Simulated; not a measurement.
## Cost against accuracy in the optics of Cs

Aim: to see which settings the spectrum of Cs depends on, and what each costs.

Program: an electronic-structure code. Level of theory: DFT, PBE, plane-wave PAW, default files, scalar-relativistic, independent-particle optical response without local fields. Results are calculated unless marked as measured.

## (1) Set-up

It takes space group Im-3m (No. 229, cubic). Conventional cell: a = 6.067 Å, b = 6.067 Å, c = 6.067 Å, α = 90.00°, β = 90.00°, γ = 90.00°.

## (2) Spectrum

The spectrum is a sum over vertical transitions between filled and empty bands at the fixed density, so many empty bands are needed.

Contents of input.yaml:

```yaml
crystal:
  lattice:
    - [-3.0335, 3.0335, 3.0335]
    - [3.0335, -3.0335, 3.0335]
    - [3.0335, 3.0335, -3.0335]
  atoms:
    - { symbol: Cs, position: [0.0, 0.0, 0.0] }
kpoints:
  mp_grid: { grid: [7, 7, 7] }
scf:
  occupations: { method: fermi_dirac, width: 0.05 }
hamiltonian:
  xc: pbe
  pseudopotentials: { kind: paw }
output:
  optics:
    e_range: [0, 20]
    de: 0.05
    sigma: 0.1
    drude_damping: 0.1
    nscf_kmesh: { grid: [8, 8, 8] }
    bands: { spectra_wanted_up_to: 20 }
```

Run with:

```sh
> dft run input.yaml --threads 4 --pin off --max-ram 8192MiB --backend cpu --events-out ev --progress --plain --runs-dir out
```

Numbers of over 12 decimals in the logs are rounded to 6 here.

Log:

```text
[...]
Crystal: 1 atoms, lattice volume = 111.659 Å³
Basis set: ecut = 420 eV, 2171 PW (Γ)
Bands: 9, of which v1, the nominal top of the filled ones, is band 5 counted from 1 (4 counted from 0)
[...]
Space group: Im-3m (ITA 229), of the structure as read, at distance tolerance 4.8e-5 Å
k-points: 20 of 343
[...]
SCF 1 converged in 9 iterations: F = -5670.769891 eV  dr2 = 2.33e-13
[...]
SCF converged after 9 iterations
Free energy (F): -5670.769891 eV
[...]
Fermi energy:    2.364563 eV
[...]
(head of the table of spectra)
# intraband_term = drude
# n_periodic_directions = 3
# eps1_interband_at_0(xx yy zz xy xz yz) = 3.755475 3.755475 3.755475 0.000000 0.000000 -0.000000
# eps1_interband_at_0_completed(xx yy zz) = 3.758177 3.758177 3.758177
# k_sum = mesh_cells
# eps2_relative_error = 0.0047
# drude_weight_relative_error = 0.0064
# eps1_interband_at_0_relative_error = 0.0085
# f_sum_interband_n_eff(xx yy zz) = 8.494272 8.494272 8.494272
# f_sum_interband_n_eff_momentum_only(xx yy zz) = 7.612272 7.612272 7.612272
# fermi_ev = 2.360484
# fermi_mp_grid = 8 8 8
# fermi_mp_shift = 0 0 0
# occupation_method = fermi_dirac
# smearing_width_ev = 5e-2
# drude_damping_ev = 1e-1
# drude_plasma_energy_squared_ev2(xx yy zz xy xz yz) = 9.238310 9.238310 9.238310 -0.000000 0.000000 -0.000000
# drude_plasma_energy_ev(xx yy zz) = 3.039459 3.039459 3.039459
# f_sum_intraband_n_eff(xx yy zz) = 0.748118 0.748118 0.748118
# f_sum_n_eff(xx yy zz) = 9.242390 9.242390 9.242390 of n_electrons = 9.000000
```

It took 6.8 s on 4 threads of Intel Xeon Platinum 8488C (Sapphire Rapids), shared host; peak memory 1 GiB; 25 s of CPU time.

Read-outs, printed or worked out from the files:

```
main peak of the optical conductivity above 1 eV, first axis : 14.37 eV
centre of weight of the strongest loss peak in the window    : 17.13 eV
Drude plasma energy, first axis                              : 3.039 eV
bands summed                                                 : 48
spectra valid up to                                          : 23.47 eV
program's estimate of the k-sum error in Im epsilon          : 0.47 %
electrons in the f-sum                                       : 9.242
```

The Im ε, any direction has structure finer than the step of the table below, so its rows give means over 0.5 eV, whole bins alone (the curve runs from 0.3 to 20 eV). Peaks (eV: height): 0.95: 5.54, 12.30: 2.08, 14.35: 3.25, 15.60: 2.73.

The Im ε, any direction by photon energy; means over each step:

photon energy (eV), Im ε, any direction and a bar:
```
      1.0        5.0 ##############################
      1.5        2.8 #################
      2.0        1.1 #######
      2.5        0.6 ###
      3.0        0.3 ##
      3.5        0.4 ##
      4.0        0.5 ###
      4.5        0.3 ##
      5.0        0.2 #
      5.5        0.1 #
      6.0        0.1 
      6.5        0.1 
      7.0        0.0 
      7.5        0.0 
      8.0        0.0 
      8.5        0.0 
      9.0        0.0 
      9.5        0.0 
     10.0        0.0 
     10.5        0.2 #
     11.0        0.6 ####
     11.5        1.0 ######
     12.0        1.6 ##########
     12.5        1.6 ##########
     13.0        1.0 ######
     13.5        1.4 #########
     14.0        2.4 ##############
     14.5        2.3 ##############
     15.0        0.7 ####
     15.5        1.7 ##########
     16.0        1.0 ######
     16.5        0.7 ####
     17.0        0.4 ##
     17.5        0.2 #
     18.0        0.4 ##
     18.5        0.3 ##
     19.0        0.3 ##
     19.5        0.3 ##
```

## (3) Functional LDA

The cell stays as it is, so only the potential changes with the functional.

This step: DFT, LDA, plane-wave PAW, default files, scalar-relativistic, independent-particle optical response without local fields.

Changes to input.yaml since step 2:

```diff
@@ -12,3 +12,3 @@
 hamiltonian:
-  xc: pbe
+  xc: lda
   pseudopotentials: { kind: paw }
```

Log:

```text
[...]
Crystal: 1 atoms, lattice volume = 111.659 Å³
Basis set: ecut = 420 eV, 2171 PW (Γ)
Bands: 9, of which v1, the nominal top of the filled ones, is band 5 counted from 1 (4 counted from 0)
[...]
k-points: 20 of 343
[...]
SCF 1 converged in 9 iterations: F = -5504.857106 eV  dr2 = 5.97e-13
[...]
SCF converged after 9 iterations
Free energy (F): -5504.857106 eV
[...]
Fermi energy:    2.132400 eV
[...]
(head of the table of spectra)
# intraband_term = drude
# n_periodic_directions = 3
[...]
# eps1_interband_at_0_completed(xx yy zz) = 3.804304 3.804304 3.804304
# k_sum = mesh_cells
# eps2_relative_error = 0.0049
# drude_weight_relative_error = 0.0059
# eps1_interband_at_0_relative_error = 0.0084
# f_sum_interband_n_eff(xx yy zz) = 8.493187 8.493187 8.493187
# f_sum_interband_n_eff_momentum_only(xx yy zz) = 7.615157 7.615157 7.615157
# fermi_ev = 2.123183
# fermi_mp_grid = 8 8 8
# fermi_mp_shift = 0 0 0
# occupation_method = fermi_dirac
# smearing_width_ev = 5e-2
# drude_damping_ev = 1e-1
[...]
# drude_plasma_energy_ev(xx yy zz) = 3.033925 3.033925 3.033925
# f_sum_intraband_n_eff(xx yy zz) = 0.745396 0.745396 0.745396
# f_sum_n_eff(xx yy zz) = 9.238583 9.238583 9.238583 of n_electrons = 9.000000
```

Run time: 10 s. Hardware: 4 threads; peak memory 1 GiB.

Numbers from this step:

| Item | Value |
| --- | --- |
| main peak of the optical conductivity above 1 eV, first axis | 14.29 eV |
| centre of weight of the strongest loss peak in the window | 17.07 eV |
| Drude plasma energy, first axis | 3.034 eV |
| spectra valid up to | 23.42 eV |
| program's estimate of the k-sum error in Im epsilon | 0.49 % |
| electrons in the f-sum | 9.239 |

The Im ε has structure finer than the step of the table below, so its rows give means over 1 eV, whole bins alone (the curve runs from 0.3 to 20 eV). Peaks (eV: height): base run 0.9: 5.54, 12.3: 2.08, 14.3: 3.25, 15.6: 2.73; functional LDA 1.1: 6.08, 12.2: 2.23, 14.3: 3.33, 15.6: 2.66.

The runs together. The Im ε by photon energy; means over each step:

```
photon energy (eV)  base run  functional LDA
                 1      4.50            4.59
                 2      1.23            1.41
                 3     0.380           0.404
                 4     0.472           0.461
                 5     0.201           0.184
                 6    0.0865          0.0660
                 7    0.0400          0.0305
                 8    0.0204          0.0181
                 9   0.00866         0.00813
                10    0.0136          0.0204
                11     0.625           0.649
                12      1.61            1.74
                13      1.13            1.16
                14      2.39            2.50
                15      1.02            1.02
                16      1.27            1.10
                17     0.436           0.381
                18     0.319           0.302
                19     0.305           0.286
```

The conductivity's main peak above 1 eV goes from 14.4 to 14.3 eV, the Drude plasma energy along the first axis hardly moves (3.039 to 3.034 eV) and the centre of weight of the strongest loss peak stays at 17.1 eV, at 1.5 times the base run's time.

## (4) Functional r2SCAN

The geometry of step 2 again, with the functional and the cutoff changed.

One rung up from the GGA: a meta-GGA.

This step: DFT, r2SCAN, plane-wave PAW, default files, scalar-relativistic, independent-particle optical response without local fields.

Changes to input.yaml since step 3:

```diff
@@ -12,3 +12,3 @@
 hamiltonian:
-  xc: lda
+  xc: r2scan
   pseudopotentials: { kind: paw }
```

Total energies of two functionals don't compare. The cutoff isn't typed and follows the default for these files.

Log:

```text
[...]
Crystal: 1 atoms, lattice volume = 111.659 Å³
Basis set: ecut = 500 eV, 2899 PW (Γ), exchange–correlation on 160×160×160 points (64 copies of the dense FFT grid, shifted against one another)
Bands: 9, of which v1, the nominal top of the filled ones, is band 5 counted from 1 (4 counted from 0)
[...]
k-points: 20 of 343
[...]
SCF 1 converged in 8 iterations: F = -5685.925124 eV  dr2 = 7.91e-12
[...]
SCF converged after 8 iterations
Free energy (F): -5685.925124 eV
[...]
Fermi energy:    2.456348 eV
[...]
(head of the table of spectra)
# intraband_term = drude
# n_periodic_directions = 3
[...]
# eps1_interband_at_0_completed(xx yy zz) = 3.292665 3.292665 3.292665
# k_sum = mesh_cells
# eps2_relative_error = 0.0057
# drude_weight_relative_error = 0.0052
# eps1_interband_at_0_relative_error = 0.0107
# f_sum_interband_n_eff(xx yy zz) = 8.964130 8.964130 8.964130
# f_sum_interband_n_eff_momentum_only(xx yy zz) = 7.233755 7.233755 7.233755
# fermi_ev = 2.463886
# fermi_mp_grid = 8 8 8
# fermi_mp_shift = 0 0 0
# occupation_method = fermi_dirac
# smearing_width_ev = 5e-2
# drude_damping_ev = 1e-1
[...]
# drude_plasma_energy_ev(xx yy zz) = 3.170001 3.170001 3.170001
# f_sum_intraband_n_eff(xx yy zz) = 0.813760 0.813760 0.813760
# f_sum_n_eff(xx yy zz) = 9.777890 9.777890 9.777890 of n_electrons = 9.000000
```

Run time: 15 s. Hardware: 4 threads; peak memory 1.3 GiB; 56 s of CPU time.

Read-outs, printed or worked out from the files:

```
main peak of the optical conductivity above 1 eV, first axis : 15.33 eV
centre of weight of the strongest loss peak in the window    : 2.937 eV
Drude plasma energy, first axis                              : 3.170 eV
spectra valid up to                                          : 24.97 eV
program's estimate of the k-sum error in Im epsilon          : 0.57 %
electrons in the f-sum                                       : 9.778
```

The Im ε has structure finer than the step of the table below, so its rows give means over 1 eV, whole bins alone (the curve runs from 0.3 to 20 eV). Peaks (eV: height): base run 0.9: 5.54, 12.3: 2.08, 14.3: 3.25, 15.6: 2.73; functional r2SCAN 13.1: 1.77, 15.3: 3.06, 16.6: 2.58.

The runs together. The Im ε by photon energy; means over each step:

```
photon energy (eV)  base run  functional r2SCAN
                 1      4.50               3.94
                 2      1.23               1.01
                 3     0.380              0.327
                 4     0.472              0.416
                 5     0.201              0.316
                 6    0.0865              0.182
                 7    0.0400             0.0942
                 8    0.0204             0.0428
                 9   0.00866             0.0153
                10    0.0136            0.00927
                11     0.625              0.194
                12      1.61              0.857
                13      1.13               1.39
                14      2.39              0.986
                15      1.02               2.32
                16      1.27              0.963
                17     0.436               1.24
                18     0.319              0.476
                19     0.305              0.327
```

The conductivity's main peak above 1 eV goes from 14.4 to 15.3 eV, the Drude plasma energy along the first axis goes from 3.04 to 3.17 eV and another loss peak is now the strongest, at 2.94 eV against 17.1 eV before, at 2.2 times the base run's time.

## (5) Spin-orbit coupling

Does spin-orbit coupling matter here? It needs spinor wave functions, so it costs several times more.

This step: DFT, PBE, plane-wave PAW, default files, with spin-orbit coupling, independent-particle optical response without local fields.

Changes to input.yaml since step 4:

```diff
@@ -12,4 +12,7 @@
 hamiltonian:
-  xc: r2scan
-  pseudopotentials: { kind: paw }
+  xc: pbe
+  pseudopotentials: { kind: paw_fr }
+magnetization:
+  noncollinear: true
+  spin_orbit: true
 output:
```

Log:

```text
[...]
Crystal: 1 atoms, lattice volume = 111.659 Å³
Basis set: ecut = 420 eV, 2171 PW (Γ)
Bands: 18, of which v1, the nominal top of the filled ones, is band 9 counted from 1 (8 counted from 0)
[...]
k-points: 20 of 343
[...]
SCF 1 converged in 9 iterations: F = -5675.023525 eV  dr2 = 1.57e-12
[...]
SCF converged after 9 iterations
Magnetization: |M| = 0.0000 μB,  M = (+0.0000, +0.0000, +0.0000) μB
[...]
Free energy (F): -5675.023525 eV
[...]
Fermi energy:    2.362000 eV
[...]
(head of the table of spectra)
# intraband_term = drude
# n_periodic_directions = 3
[...]
# eps1_interband_at_0_completed(xx yy zz) = 3.759007 3.759007 3.759007
# k_sum = mesh_cells
# eps2_relative_error = 0.0047
# drude_weight_relative_error = 0.0063
# eps1_interband_at_0_relative_error = 0.0082
# f_sum_interband_n_eff(xx yy zz) = 8.494447 8.494447 8.494447
# f_sum_interband_n_eff_momentum_only(xx yy zz) = 7.594622 7.594622 7.594622
# fermi_ev = 2.358206
# fermi_mp_grid = 8 8 8
# fermi_mp_shift = 0 0 0
# occupation_method = fermi_dirac
# smearing_width_ev = 5e-2
# drude_damping_ev = 1e-1
[...]
# drude_plasma_energy_ev(xx yy zz) = 3.037190 3.037190 3.037190
# f_sum_intraband_n_eff(xx yy zz) = 0.747001 0.747001 0.747001
# f_sum_n_eff(xx yy zz) = 9.241449 9.241449 9.241449 of n_electrons = 9.000000
```

Wall time 77 s (4 threads); peak memory 2 GiB.

This step gave:

```
main peak of the optical conductivity above 1 eV, first axis : 15.11 eV
centre of weight of the strongest loss peak in the window    : 2.923 eV
Drude plasma energy, first axis                              : 3.037 eV
bands summed                                                 : 96
spectra valid up to                                          : 23.47 eV
program's estimate of the k-sum error in Im epsilon          : 0.47 %
electrons in the f-sum                                       : 9.241
```

The Im ε has structure finer than the step of the table below, so its rows give means over 1 eV, whole bins alone (the curve runs from 0.3 to 20 eV). Peaks (eV: height): base run 0.9: 5.54, 12.3: 2.08, 14.3: 3.25, 15.6: 2.73; spin-orbit coupling 0.9: 5.50, 11.8: 1.58, 13.8: 2.68, 15.1: 2.68.

The runs together. Im ε against photon energy; means over each step:

```
photon energy (eV)  base run  spin-orbit coupling
                 1      4.50                 4.49
                 2      1.23                 1.22
                 3     0.380                0.378
                 4     0.472                0.471
                 5     0.201                0.204
                 6    0.0865               0.0884
                 7    0.0400               0.0406
                 8    0.0204               0.0208
                 9   0.00866              0.00883
                10    0.0136                0.207
                11     0.625                0.749
                12      1.61                 1.18
                13      1.13                 1.52
                14      2.39                 1.76
                15      1.02                 1.54
                16      1.27                0.859
                17     0.436                0.614
                18     0.319                0.371
                19     0.305                0.274
```

The conductivity's main peak above 1 eV, at 14.4 eV before, now lies at 15.1 eV, the Drude plasma energy along the first axis stays at 3.04 eV and another loss peak is now the strongest, at 2.92 eV against 17.1 eV before, at 11 times the base run's time.

## (6) Cost and result

Times are for 4 threads of Intel Xeon Platinum 8488C (Sapphire Rapids), shared host. The runs compared:

```
no.                  run  centre of weight of the strongest loss peak in the window (eV)  Drude plasma energy, first axis (eV)  main peak of the optical conductivity above 1 eV, first axis (eV)   time  memory (GiB)
  1             spectrum                                                           17.13                                 3.039                                                              14.37  6.8 s           1.0
  2       functional LDA                                                           17.07                                 3.034                                                              14.29   10 s          1.00
  3    functional r2SCAN                                                           2.937                                 3.170                                                              15.33   15 s           1.3
  4  spin-orbit coupling                                                           2.923                                 3.037                                                              15.11   77 s           2.0
```

## (7) Outcome

```yaml
main_peak_of_the_optical_conductivity_above_1_ev_first_axis: 14.4 eV
drude_plasma_energy_first_axis: 3.04 eV
centre_of_weight_of_the_strongest_loss_peak_in_the_window_first_axis: 17.1 eV
```

The Drude plasma energy along the first axis moves most in “functional r2SCAN” (+4 %). It changes by under 1 % in “functional LDA” and “spin-orbit coupling”. Along x the bare Drude plasma energy is 3.0 eV; Re ε first rises through zero at 2.91 eV. In the base run ε includes the program's bounded estimate of what the bands above those summed add. The carriers' damping of 0.1 eV is typed, not computed; at 0.8 eV the carriers give 42 % of Im ε along the first axis; the rest comes from the sum over bands, which at low energy also holds close bands and the noise of the mesh. Spin-orbit coupling is left out of the base run although heavy atoms are present. The Fermi-Dirac width of 0.05 eV acts as an electron temperature of 580 K in the carriers' term.

[Logs are printed without paths, hosts, clocks, repeated set-up lines and the standing remarks that a program may print on its own settings, such as how far it seeks lower states.]

[Hosts, paths, dates, database ids (printed as entryN), source tags and the programs' standing remarks are cut or masked in the printed files.]
